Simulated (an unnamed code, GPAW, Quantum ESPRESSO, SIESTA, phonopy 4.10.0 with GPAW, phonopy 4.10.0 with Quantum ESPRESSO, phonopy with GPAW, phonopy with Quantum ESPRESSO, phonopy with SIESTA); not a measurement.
# CuCl (Nantokite): zone-centre modes from displaced atoms

Aim: the zone-centre modes of CuCl (Nantokite) from the forces on displaced atoms, in more than one program.

Method: DFT LDA, plane waves, GBRV ultrasoft pseudopotentials (first level), in Quantum ESPRESSO 7.5.

Report form: the programs' logs are mostly left out.

The database entry behind the starting cell differs from later determinations by our own check (0.1 to 0.3 % short, probably kX units), so it need not match the best structure at ambient conditions.

In doubt: a PseudoDojo file used here is known to give poor structures and forces (step 10), which bears on pressures, cells, forces and phonons.

## (1) The starting structure

It takes space group F-43m (No. 216, cubic). The conventional cell has a = 5.406 Å, b = 5.406 Å, c = 5.406 Å, α = 90.00°, β = 90.00°, γ = 90.00°. Cu has 4 Cl at 2.34 Å nearest. Nearest to Cl lie 4 Cu at 2.34 Å. Farther neighbours and most contacts between anions are not listed.

## (2) A probe with smearing

A cheap run with smearing and empty bands tells whether the crystal has a gap, which sets the smearing width and the k meshes later on.

This step: DFT LDA, scalar-relativistic, plane waves, PAW; PAW set soft_1 (unnamed code).

input.yaml

```yaml
crystal:
  lattice:
    - [0.0, 2.70285, 2.70285]
    - [2.70285, 0.0, 2.70285]
    - [2.70285, 2.70285, 0.0]
  atoms:
    - { symbol: Cu, position: [0.0, 0.0, 0.0] }
    - { symbol: Cl, position: [0.25, 0.25, 0.25] }
kpoints:
  mp_grid: { grid: [6, 6, 6] }
hamiltonian:
  xc: lda
  pseudopotentials: { kind: paw, paw: { folder: soft_1 }, xc_functional: pbe }
scf:
  occupations: { method: gaussian, width: 0.1 }
output:
  forces: true
  stress: true
  eigenvalues: true
```

The run is started by

```console
dft run input.yaml --threads 4 --pin off --max-ram 9216MiB --backend cpu --events-out ev --progress --plain --runs-dir out
```

Elapsed: 3.2 s, on 4 threads of Intel Xeon at 2.50GHz (Skylake/Cascade Lake), shared host; peak memory 0.31 GiB.

Numbers from this step:

- pressure: -6.283 GPa
- volume per atom: 19.75 Å³
- gap on the k-mesh: 0.4016 eV

A gap of 0.40 eV opens on this mesh, so the crystal is taken as an insulator; the start stands at -6.3 GPa.

## (3) Relaxing the cell, Quantum ESPRESSO LDA

A level has its own equilibrium cell, which is sought here; levels that aren't relaxed below take the first one's cell. Plane waves with GBRV ultrasoft potentials: the basis doesn't move with the atoms and converges with the cutoff.

This step: DFT LDA, plane waves, GBRV ultrasoft pseudopotentials (Quantum ESPRESSO 7.5).

relax.py

```python
import os
import numpy as np
from ase.io import read, write
from ase.calculators.espresso import Espresso, EspressoProfile
from ase.constraints import FixSymmetry
from ase.optimize import BFGS
from ase.filters import FrechetCellFilter

def calculator(label):
    return Espresso(profile=EspressoProfile(command='mpirun -n 4 pw.x -nk 4', pseudo_dir=os.path.abspath('pseudo')), directory=label,
                    pseudopotentials={'Cu': 'Cu.upf', 'Cl': 'Cl.upf'}, kpts=(10, 10, 10),
                    input_data=dict(ecutwfc=61.0, ecutrho=366.0, occupations='smearing', smearing='gaussian', degauss=0.002, conv_thr=1e-10,
                                    mixing_beta=0.7, electron_maxstep=200, tprnfor=True, tstress=True))

atoms = read('POSCAR')
atoms.set_constraint(FixSymmetry(atoms, symprec=1e-3))
atoms.calc = calculator('relax')
opt = BFGS(FrechetCellFilter(atoms), trajectory='relax.traj')
if not opt.run(fmax=0.002, steps=80):
    raise RuntimeError('relaxation not converged')
print('cell', atoms.cell.cellpar().round(4), 'volume per atom', round(atoms.get_volume() / len(atoms), 4))
```

POSCAR

```
Cu Cl
 1.0000000000000000
     0.0000000000000000    2.7028500000000002    2.7028500000000002
     2.7028500000000002    0.0000000000000000    2.7028500000000002
     2.7028500000000002    2.7028500000000002    0.0000000000000000
 Cu  Cl 
   1   1
Direct
  0.0000000000000000  0.0000000000000000 -0.0000000000000000
  0.2500000000000000  0.2500000000000000  0.2500000000000000
```

The run is started by

```console
python relax.py
```

Relaxation path:

| step | energy less that of the first step (eV) | volume (Å³) |
| --- | --- | --- |
| 1 | 0.0000 | 39.49 |
| 2 | -0.0227 | 38.86 |
| 3 | -0.0834 | 34.92 |
| 4 | -0.0854 | 35.51 |
| 5 | -0.0854 | 35.43 |

| conventional cell, symmetrised | before | after | change |
| --- | --- | --- | --- |
| a (Å) | 5.406 | 5.214 | -3.5 % |
| b (Å) | 5.406 | 5.214 | -3.5 % |
| c (Å) | 5.406 | 5.214 | -3.5 % |
| volume (Å³/atom) | 19.75 | 17.72 | -10.3 % |

Final coordinates:

```
CELL_PARAMETERS angstrom
0.00000 2.60691 2.60691
2.60691 0.00000 2.60691
2.60691 2.60691 0.00000
ATOMIC_POSITIONS crystal
Cu 0.00000 0.00000 0.00000
Cl 0.25000 0.25000 0.25000
```

Worked out from the results:

* volume per atom: 17.72 Å³

The cutoff is raised for this step, since the stress converges more slowly than the forces and a low one would shrink the cell.

## (4) Forces on displaced atoms, Quantum ESPRESSO LDA (own cell)

At the zone centre all cells move alike, so single atoms of the unit cell are moved, by 0.02 Å along the few directions that symmetry leaves unlike.

forces.py

```python
import os
import numpy as np
from ase.io import read, write
from ase.calculators.espresso import Espresso, EspressoProfile
from glob import glob

def calculator(label):
    return Espresso(profile=EspressoProfile(command='mpirun -n 4 pw.x -nk 4', pseudo_dir=os.path.abspath('pseudo')), directory=label,
                    pseudopotentials={'Cu': 'Cu.upf', 'Cl': 'Cl.upf'}, kpts=(10, 10, 10),
                    input_data=dict(ecutwfc=45.0, ecutrho=270.0, occupations='smearing', smearing='gaussian', degauss=0.002, conv_thr=1e-10,
                                    mixing_beta=0.7, electron_maxstep=200, tprnfor=True, tstress=False))

forces = []
for name in sorted(glob('POSCAR-*')):
    atoms = read(name, format='vasp')
    atoms.calc = calculator(name.replace('POSCAR', 'disp'))
    forces.append(atoms.get_forces())
    print(name, 'energy', round(atoms.get_potential_energy(), 6), 'eV  largest force', round(float(abs(forces[-1]).max()), 5), 'eV/A', flush=True)
np.save('forces.npy', np.array(forces))
```

POSCAR

```
Cu Cl
 1.0000000000000000
     0.0000000000000000    2.6069059000000010    2.6069059000000006
     2.6069059000000006    0.0000000000000000    2.6069059000000006
     2.6069059000000006    2.6069059000000006    0.0000000000000000
 Cu  Cl 
   1   1
Direct
  0.0000000000000000  0.0000000000000000 -0.0000000000000000
  0.2500000000000000  0.2499999999999999  0.2500000000000001
```

displace.py

```python
import phonopy
from phonopy.interface.calculator import read_crystal_structure, write_supercells_with_displacements

cell, info = read_crystal_structure('POSCAR', interface_mode='vasp')
ph = phonopy.Phonopy(cell, supercell_matrix=[1, 1, 1], primitive_matrix='P')
ph.generate_displacements(distance=0.02)
write_supercells_with_displacements('vasp', ph.supercell, ph.supercells_with_displacements)
ph.save('phonopy_disp.yaml')
print(len(ph.supercells_with_displacements), 'displaced supercells of', len(ph.supercell), 'atoms')
```

The run is started by

```console
python displace.py
python forces.py
```

The largest force component is 0.043 eV/Å. The forces are taken at 45 Ry, well under the cutoff of the relaxation, so they carry a larger basis error.

## (5) Force constants by phonopy, Quantum ESPRESSO LDA (own cell)

Forces over shifts give the constants, symmetry fills in the rest, and the drift of the forces is removed so that the acoustic modes vanish at Γ.

phonons.py

```python
import numpy as np
import phonopy

ph = phonopy.load('phonopy_disp.yaml', produce_fc=False, is_nac=False)
f = np.load('forces.npy')
ph.forces = f - f.mean(axis=1, keepdims=True)
ph.produce_force_constants()
ph.symmetrize_force_constants()
ph.run_qpoints([[0, 0, 0]])
print('THz', np.round(ph.qpoints.frequencies[0], 3))
ph.set_irreps([0, 0, 0], degeneracy_tolerance=0.05)
ph.show_irreps()
```

The run is started by

```console
python phonons.py
```

Numbers from this step:

```yaml
highest_optical_zone_centre_mode_no_lo_to_term: 190.5 cm⁻¹
lowest_optical_zone_centre_mode: 190.5 cm⁻¹
```

No LO-TO term; unit eigenvectors of the mass-weighted matrix. The modes at Γ (shares of kinetic energy by element, %):

| mode | frequency (cm⁻¹) | symmetry | Cu % | Cl % |
| --- | --- | --- | --- | --- |
| 1 | 0.0 | T2 | 64 | 36 |
| 2 | 0.0 | T2 | 64 | 36 |
| 3 | 0.0 | T2 | 64 | 36 |
| 4 | 190.5 | T2 | 36 | 64 |
| 5 | 190.5 | T2 | 36 | 64 |
| 6 | 190.5 | T2 | 36 | 64 |

Displacements in mode 4 (190.5 cm⁻¹), the largest set to 1:
```
Cu1  0.00 -0.56  0.00
Cl2  0.00  1.00  0.00
```

The lowest optical mode at Γ lies at 190 cm⁻¹.

## (6) Relaxing the cell, GPAW LDA

A level has its own equilibrium cell, which is sought here; levels that aren't relaxed below take the first one's cell. Plane waves don't move with the atoms and converge with the cutoff; the PAW setups add fixed atomic parts.

This step: DFT LDA, scalar-relativistic, plane waves, GPAW PAW setups (GPAW 26.7.0).

relax.py

```python
import os
import numpy as np
from ase.io import read, write
from gpaw import GPAW, PW, FermiDirac
from ase.constraints import FixSymmetry
from ase.optimize import BFGS
from ase.filters import FrechetCellFilter

def calculator(label):
    return GPAW(mode=PW(650), xc='LDA', kpts={'size': (10, 10, 10), 'gamma': True}, occupations=FermiDirac(0.01),
                convergence={'forces': 1e-4, 'density': 1e-7}, maxiter=200, txt=label + '.txt')

atoms = read('POSCAR')
atoms.set_constraint(FixSymmetry(atoms, symprec=1e-3))
atoms.calc = calculator('relax')
opt = BFGS(FrechetCellFilter(atoms), trajectory='relax.traj')
if not opt.run(fmax=0.002, steps=80):
    raise RuntimeError('relaxation not converged')
print('cell', atoms.cell.cellpar().round(4), 'volume per atom', round(atoms.get_volume() / len(atoms), 4))
```

POSCAR is that of step 4.

The run is started by

```console
mpirun -n 4 gpaw python relax.py
```

Little changed from the start: no atom moved by 0.005 Å and no cell edge by 0.1 %.

Worked out from the results:

* volume per atom: 17.75 Å³

Its volume is 0.2 % above that of the first level. The cutoff is raised for this step, since the stress converges more slowly than the forces and a low one would shrink the cell.

## (7) Forces on displaced atoms, GPAW LDA (own cell)

forces.py

```python
import os
import numpy as np
from ase.io import read, write
from gpaw import GPAW, PW, FermiDirac
from glob import glob
from ase.parallel import parprint, world

def calculator(label):
    return GPAW(mode=PW(600), xc='LDA', kpts={'size': (10, 10, 10), 'gamma': True}, occupations=FermiDirac(0.01),
                convergence={'forces': 1e-4, 'density': 1e-7}, maxiter=200, txt=label + '.txt')

forces = []
for name in sorted(glob('POSCAR-*')):
    atoms = read(name, format='vasp')
    atoms.calc = calculator(name.replace('POSCAR', 'disp'))
    forces.append(atoms.get_forces())
    parprint(name, 'energy', round(atoms.get_potential_energy(), 6), 'eV  largest force', round(float(abs(forces[-1]).max()), 5), 'eV/A', flush=True)
if world.rank == 0:
    np.save('forces.npy', np.array(forces))
```

POSCAR

```
Cu Cl
 1.0000000000000000
     0.0000000000000000    2.6083185000000002    2.6083185000000002
     2.6083185000000002    0.0000000000000000    2.6083185000000002
     2.6083185000000002    2.6083185000000002    0.0000000000000000
 Cu  Cl 
   1   1
Direct
  0.0000000000000000  0.0000000000000000 -0.0000000000000000
  0.2500000000000000  0.2500000000000000  0.2500000000000000
```

displace.py is that of step 4.

The run is started by

```console
python displace.py
mpirun -n 4 gpaw python forces.py
```

Hardware: 4 MPI ranks.

Numbers from this step:

```
net force left over, by displaced cell : 0, 0 eV/Å
```

The largest force component is 0.045 eV/Å.

## (8) Force constants by phonopy, GPAW LDA (own cell)

phonons.py is that of step 5.

The run is started by

```console
python phonons.py
```

Numbers from this step:

* highest optical zone-centre mode (no LO-TO term): 195.6 cm⁻¹
* lowest optical zone-centre mode: 195.6 cm⁻¹

No LO-TO term; unit eigenvectors of the mass-weighted matrix. Modes at Γ, with each element's share of the kinetic energy:

| mode | frequency (cm⁻¹) | symmetry | Cu % | Cl % |
| --- | --- | --- | --- | --- |
| 1 | 0.0 | T2 | 64 | 36 |
| 2 | 0.0 | T2 | 64 | 36 |
| 3 | 0.0 | T2 | 64 | 36 |
| 4 | 195.6 | T2 | 36 | 64 |
| 5 | 195.6 | T2 | 36 | 64 |
| 6 | 195.6 | T2 | 36 | 64 |

The highest optical mode goes from 190 cm⁻¹ in the first level to 196 cm⁻¹, in a cell 0.2 % larger.

## (9) The two compared: Quantum ESPRESSO LDA GBRV ultrasoft 45 (own cell) and GPAW LDA 600 (own cell)

Both runs label their modes, so like is set beside like.

Numbers from this step:

| Quantity | Value |
| --- | --- |
| root-mean-square difference | 5.05 cm⁻¹ |
| largest difference | 5.05 cm⁻¹ |

Optical modes, paired by symmetry label. Frequencies side by side, by row:

| q (reciprocal lattice) | mode | Quantum ESPRESSO LDA GBRV ultrasoft 45 (own cell) (cm⁻¹) | GPAW LDA 600 (own cell) (cm⁻¹) |
| --- | --- | --- | --- |
| 0 0 0 | 4 | 190.5 | 195.6 |
| 0 0 0 | 5 | 190.5 | 195.6 |
| 0 0 0 | 6 | 190.5 | 195.6 |

The largest difference on the solved modes is 5.0 cm⁻¹, 2.7 % of the first level's highest frequency, on a mode that goes from 190 to 196 cm⁻¹.

## (10) Relaxing the cell, SIESTA LDA DZP

A level has its own equilibrium cell, which is sought here; levels that aren't relaxed below take the first one's cell. Strictly confined atomic orbitals (DZP) keep the basis small; forces then carry an error of the basis and a ripple from the real-space grid.

This step: DFT LDA, numerical atomic orbitals (DZP), PseudoDojo norm-conserving pseudopotentials converted to PSML (SIESTA 5.4.2).

relax.py

```python
import os
import numpy as np
from ase.io import read, write
from ase.units import Rydberg
from ase.calculators.siesta import Siesta
from ase.calculators.siesta.parameters import Species
from ase.constraints import FixSymmetry
from ase.optimize import BFGS
from ase.filters import FrechetCellFilter

def calculator(label):
    return Siesta(label='siesta', directory=label, command='mpirun -n 4 siesta < PREFIX.fdf > PREFIX.out', xc='PW92', basis_set='DZP',
                  energy_shift=0.005 * Rydberg, mesh_cutoff=800 * Rydberg, spin='non-polarized', pseudo_path=os.path.abspath('pseudo'), symlink_pseudos=True,
                  species=[Species(symbol=e, basis_set='DZP', pseudopotential=e + '.psml') for e in ['Cu', 'Cl']],
                  fdf_arguments={'kgrid.MonkhorstPack': ['10 0 0 0.0', '0 10 0 0.0', '0 0 10 0.0'], 'SCF.DM.Tolerance': 1e-6, 'MaxSCFIterations': 200, 'SCF.MustConverge': True,
                                 'ElectronicTemperature': '0.01 eV', 'SCF.Mixer.Weight': 0.2, 'SCF.Mixer.History': 8, 'Diag.ParallelOverK': True,
                                 'Grid.CellSampling': ['0.5 0.5 0.0', '0.5 0.0 0.5', '0.0 0.5 0.5']})

atoms = read('POSCAR')
atoms.set_constraint(FixSymmetry(atoms, symprec=1e-3))
atoms.calc = calculator('relax')
opt = BFGS(FrechetCellFilter(atoms), trajectory='relax.traj')
if not opt.run(fmax=0.002, steps=80):
    raise RuntimeError('relaxation not converged')
print('cell', atoms.cell.cellpar().round(4), 'volume per atom', round(atoms.get_volume() / len(atoms), 4))
```

POSCAR

```
Cu Cl
 1.0000000000000000
     0.0000000000000000    2.6069059000000010    2.6069059000000006
     2.6069059000000006    0.0000000000000000    2.6069059000000006
     2.6069059000000006    2.6069059000000006    0.0000000000000000
 Cu  Cl 
   1   1
Direct
  0.0000000000000000  0.0000000000000000 -0.0000000000000000
  0.2500000000000000  0.2499999999999999  0.2500000000000001
```

The run is started by

```console
python relax.py
```

Step by step:

| step | energy less that of the first step (eV) | largest force (eV/Å) | volume (Å³) |
| --- | --- | --- | --- |
| 1 | 0.0000 | 0.0005 | 35.43 |
| 2 | -0.0008 | 0.0005 | 35.54 |
| 3 | -0.0024 | 0.0003 | 36.03 |

| conventional cell, symmetrised | before | after | change |
| --- | --- | --- | --- |
| a (Å) | 5.214 | 5.243 | +0.6 % |
| b (Å) | 5.214 | 5.243 | +0.6 % |
| c (Å) | 5.214 | 5.243 | +0.6 % |
| volume (Å³/atom) | 17.72 | 18.01 | +1.7 % |

The relaxed structure:

```
Cu Cl
1.0
     0.00000    2.62135    2.62135
     2.62135    0.00000    2.62135
     2.62135    2.62135    0.00000
Cu Cl
1 1
Cartesian
  0.0000 0.0000 0.0000
  1.3107 1.3107 1.3107
```

Worked out from the results:

- volume per atom: 18.01 Å³

Its volume is 1.7 % above that of the first level.

(Part 1 of 2 ends here.)

[Host names and launcher messages were left out of these logs when they were recorded.]

[Logs are printed without paths, hosts, clocks, repeated set-up lines and the standing remarks that a program may print on its own settings, such as how far it seeks lower states.]

[Hosts, paths, dates, database ids (printed as entryN), source tags and the programs' standing remarks are cut or masked in the printed files.]
